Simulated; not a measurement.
# F_O (0) in a 72-atom cell of LaOF (P4/nmm), part 3 of 3

One charge state (0) of a antisite in LaOF (P4/nmm), run in a cell of 72 host atoms with 1 O taken out and 1 F put in.

Plane-wave PAW DFT, PBEsol and r2SCAN; relaxation and single points of a defect supercell.

So far. Step 3 (Single point): Under PBEsol at the first k-point of a 2×2×2 shifted mesh, the highest filled state is spin up, spread over 18 of 72 atoms, and the lowest empty one, 0.47 eV above it, is spin up, spread over 46 of 72 atoms.

## Step 3: Single point (continued)

Level of this step: plane-wave PAW DFT, PBEsol; single point of a neutral defect supercell on the structure relaxed with PBEsol.

Valence density in the ac plane at fractional y = 0.667, through the centre, with atoms of La and F and O within 0.45 Å of it. It is the smooth field of the valence electrons, not physical close to the nuclei.

Values in units of 1e0 e/Å³, 13 rows by 16 columns, each cell a mean:
```
0.1 0.0 0.0 0.0 0.1 0.2 0.3 0.2 0.2 0.5 2.6 1.8 0.3 0.2 0.2 0.2
0.1 0.0 0.0 0.0 0.0 0.1 0.5 0.9 0.6 0.2 0.1 0.1 0.3 0.7 0.7 0.3
0.2 0.1 0.1 0.1 0.1 0.3 0.5 0.5 0.4 0.6 2.4 1.8 0.4 0.4 0.5 0.4
0.3 0.5 1.0 0.8 0.4 0.3 0.3 0.2 0.1 0.8 3.9 2.8 0.4 0.1 0.2 0.4
0.3 1.3 1.5 1.6 0.9 0.1 0.1 0.0 0.0 0.1 0.2 0.2 0.1 0.0 0.0 0.1
0.2 0.5 1.0 0.9 0.4 0.2 0.1 0.0 0.0 0.2 1.1 1.0 0.2 0.0 0.1 0.1
0.2 0.1 0.1 0.1 0.1 0.4 0.3 0.1 0.1 0.7 6.3 5.3 0.5 0.1 0.2 0.4
0.1 0.0 0.0 0.0 0.0 0.1 0.4 0.6 0.4 0.2 0.5 0.4 0.2 0.4 0.4 0.2
0.1 0.0 0.0 0.0 0.1 0.2 0.6 0.9 0.5 0.2 0.3 0.3 0.2 0.5 0.6 0.3
0.3 0.2 0.3 0.2 0.2 0.4 0.5 0.3 0.2 0.9 6.5 4.8 0.5 0.2 0.3 0.5
0.3 1.0 1.5 1.4 0.7 0.3 0.2 0.1 0.1 0.3 1.7 1.3 0.2 0.1 0.1 0.2
0.2 1.1 1.5 1.5 0.7 0.1 0.0 0.0 0.0 0.1 0.2 0.2 0.1 0.0 0.0 0.1
0.2 0.2 0.3 0.3 0.2 0.2 0.2 0.1 0.1 0.8 6.1 4.1 0.4 0.1 0.1 0.2
```
Columns run along a (9.0 Å), rows up along c (11.6 Å). Atoms in or near the plane, at fractional coordinates: La at (0.16, 0.14), F at (0.67, 0.25), F at (0.67, 0.01), La at (0.17, 0.64), O at (0.67, 0.75), F at (0.68, 0.50).

## Step 4: Single point, r2SCAN

r2SCAN on the same structure is run to see how far the result rests on the functional, though not on the errors that semilocal functionals share; the sampling changes too, to one point at (¼, ¼, ¼), so differences hold both changes.

The sampling is now one point at (¼, ¼, ¼).

Contents of q0_M1.r2scan/input.yaml:

```yaml
crystal:
  checkpoint: "../q0_M1.relax.run"
  host: checkpoint
basis:
  ecutwfc: 500
  xc_grid: 2
hamiltonian:
  xc: r2scan
kpoints:
  mp_grid: { grid: [1, 1, 1], shift: [0.25, 0.25, 0.25] }
magnetization:
  spin_polarized: true
  initial_magnetization: 1
  spin_locking: { lock_magnetization: hard }
scf:
  occupations: { method: fermi_dirac, width: 0.01 }
  max_iter: 100
output:
  forces: true
  eigenvalues: true
  charged_corrections:
    epsilon: [3.78, 3.78, 3.33]
    static_epsilon: [17.99, 17.99, 12.96]
    defect_position: [0.666667, 0.666667, 0.25]
checkpoint:
  write: "../q0_M1.r2scan.run"
  compress: false
  write_wavefunctions: false
  write_every: 100000
```

The run is started by

```sh
$ dft run input.yaml --threads 4 --pin off --max-ram 7536MiB --backend cpu --events-out ev --progress --plain --runs-dir out
```

Numbers of over 12 decimals in the logs are rounded to 6 here.

What it wrote:

```text
[...]
Warning: where an SCF of this run starts from atoms to list the orders of its open shells, La (sites 0, 1, 2, 3, 4, 5, 18, 19, 20, 21, 22, 23, 36, 37, 38, 39, 40, 41, 54, 55, 56, 57, 58, 59, from 0) starts with 0.13 μB on its 4f shell, in the place of the [...]
Warning: This run holds its total moment fixed (magnetization.spin_locking.lock_magnetization: hard) and mixes its density by anderson or broyden (scf.mixing.algorithm, typed or taken by auto). [...]
[...]
Crystal: 72 atoms, lattice volume = 1131.773 Å³
Basis set: ecut = 500 eV, 28693 PW (Γ), exchange–correlation on 144×180×180 points (8 copies of the dense FFT grid, shifted against one another)
Bands: 361, of which v1, the nominal top of the filled ones, is band 289 counted from 1 (288 counted from 0)
Symmetry: 1 space group operations
[...]
k-points: 1
[...]
E sigma→0 (E₀):  -183839.086031 eV
Fermi energy:    12.929287 (↑ 12.935442, ↓ 10.650175) eV
[...]
--- Forces (eV/Å), atoms counted from 1 ---
  atom   1  La     0.04492269     0.06698059     0.16718897
  atom   2  La    -0.05218307     0.05117350     0.16342134
  [... 9 atoms left out ...]
  atom  12  O      0.05385300     0.01319753    -0.06554470
  [... 25 atoms left out ...]
  atom  38  La     0.12421922    -0.06504647     0.11559448
  atom  39  La    -0.13060308    -0.04845373     0.11663143
  [... 1 atom left out ...]
  atom  41  La    -0.00115908     0.05701417    -0.03175333
  atom  42  La    -0.00497564    -0.04940791    -0.09735509
  [... 2 atoms left out ...]
  atom  45  F      0.00671797     0.04548649    -0.03707376
  atom  46  O     -0.02166440    -0.01643533    -0.00269427
  atom  47  O     -0.05009562     0.01918229    -0.06051116
  atom  48  O      0.02140786    -0.01813466    -0.00246293
  [... 5 atoms left out ...]
  atom  54  F      0.00016138    -0.00116296     0.01079792
  [... 18 atoms left out ...]
  max |Σ_I F_I| component: 1.48e-2 eV/Å
--- Band table (eV) ---
[...]
[key lines of the parts left out:]
SCF converged after 17 iterations
Magnetization: 1.0000 μB (289.0000 up, 288.0000 down)
Free energy (F): -183839.086031 eV
```

Elapsed: 3.4 min, on 4 threads of Intel Xeon Platinum 8259CL at 2.50GHz (Skylake/Cascade Lake), shared host; peak memory 5.9 GiB.

Under r2SCAN at one point at (¼, ¼, ¼) the largest force component on this structure is 0.22 eV/Å, so it isn't at rest in these settings. Filled and empty levels lie 0.64 eV apart, against 0.46 eV under PBEsol at the same k-points.

The largest moments in the atoms' spheres: La38 0.04, La39 0.04, La41 0.04, La1 0.03, La2 0.03, La59 0.03 μB.

## Step 5: Results

| Item | Value |
| --- | --- |
| charge | 0 |
| total moment | 1.00 μB, locked in the input |
| energy gained in the first finished relaxation of this state as set up | 1.25 eV, from the randomly displaced start |
| largest displacement from the ideal sites (PBEsol) | 0.12 Å |
| neighbours of F45 (PBEsol) | La 2.42, La 2.46, La 2.49, La 2.49, O 2.75, O 2.77, F 2.77 Å |
| move of F45 off its site | 0.07 Å |
| highest filled state at the first k-point | spin up, spread over 18 of 72 atoms |
| lowest empty state at the first k-point | 0.47 eV above it, spin up, spread over 46 of 72 atoms |
| largest contact hyperfine coupling | 37 MHz (19F, F72) |

At charge 0 the cell relaxes by 1.25 eV from its start (a figure that depends in part on that start) in its first finished relaxation; after the last one (PBEsol) atoms stand up to 0.12 Å from the ideal sites; at the first k-point the highest filled state is spread over 18 of 72 atoms and the lowest empty one lies 0.47 eV above it. place-levels (PBEsol) holds charge 0 at 1 μB, and puts (+1/0) at 4.41 eV above the valence top, with a gap of 4.61 eV. The energy fell by 1.246 eV from the randomly displaced start; against the sites as typed, La42 ends farthest off, by 0.12 Å, once the mean shift is taken out. Limits: PBEsol makes the gap too small and tends to spread out bound carriers; spin–orbit coupling, which can matter with heavy atoms, is left out.

[Logs are printed without paths, hosts, clocks, repeated set-up lines and the standing remarks that a program may print on its own settings, such as how far it seeks lower states.]

[Hosts, paths, dates, database ids (printed as entryN), source tags and the programs' standing remarks are cut or masked in the printed files.]

[A defect's name tells the site on which it was built; relaxed atoms can leave that site.]

[For some hosts the program warned that the k-mesh of the response run may be too coarse for force constants and the static dielectric constant; such warnings are not shown here.]
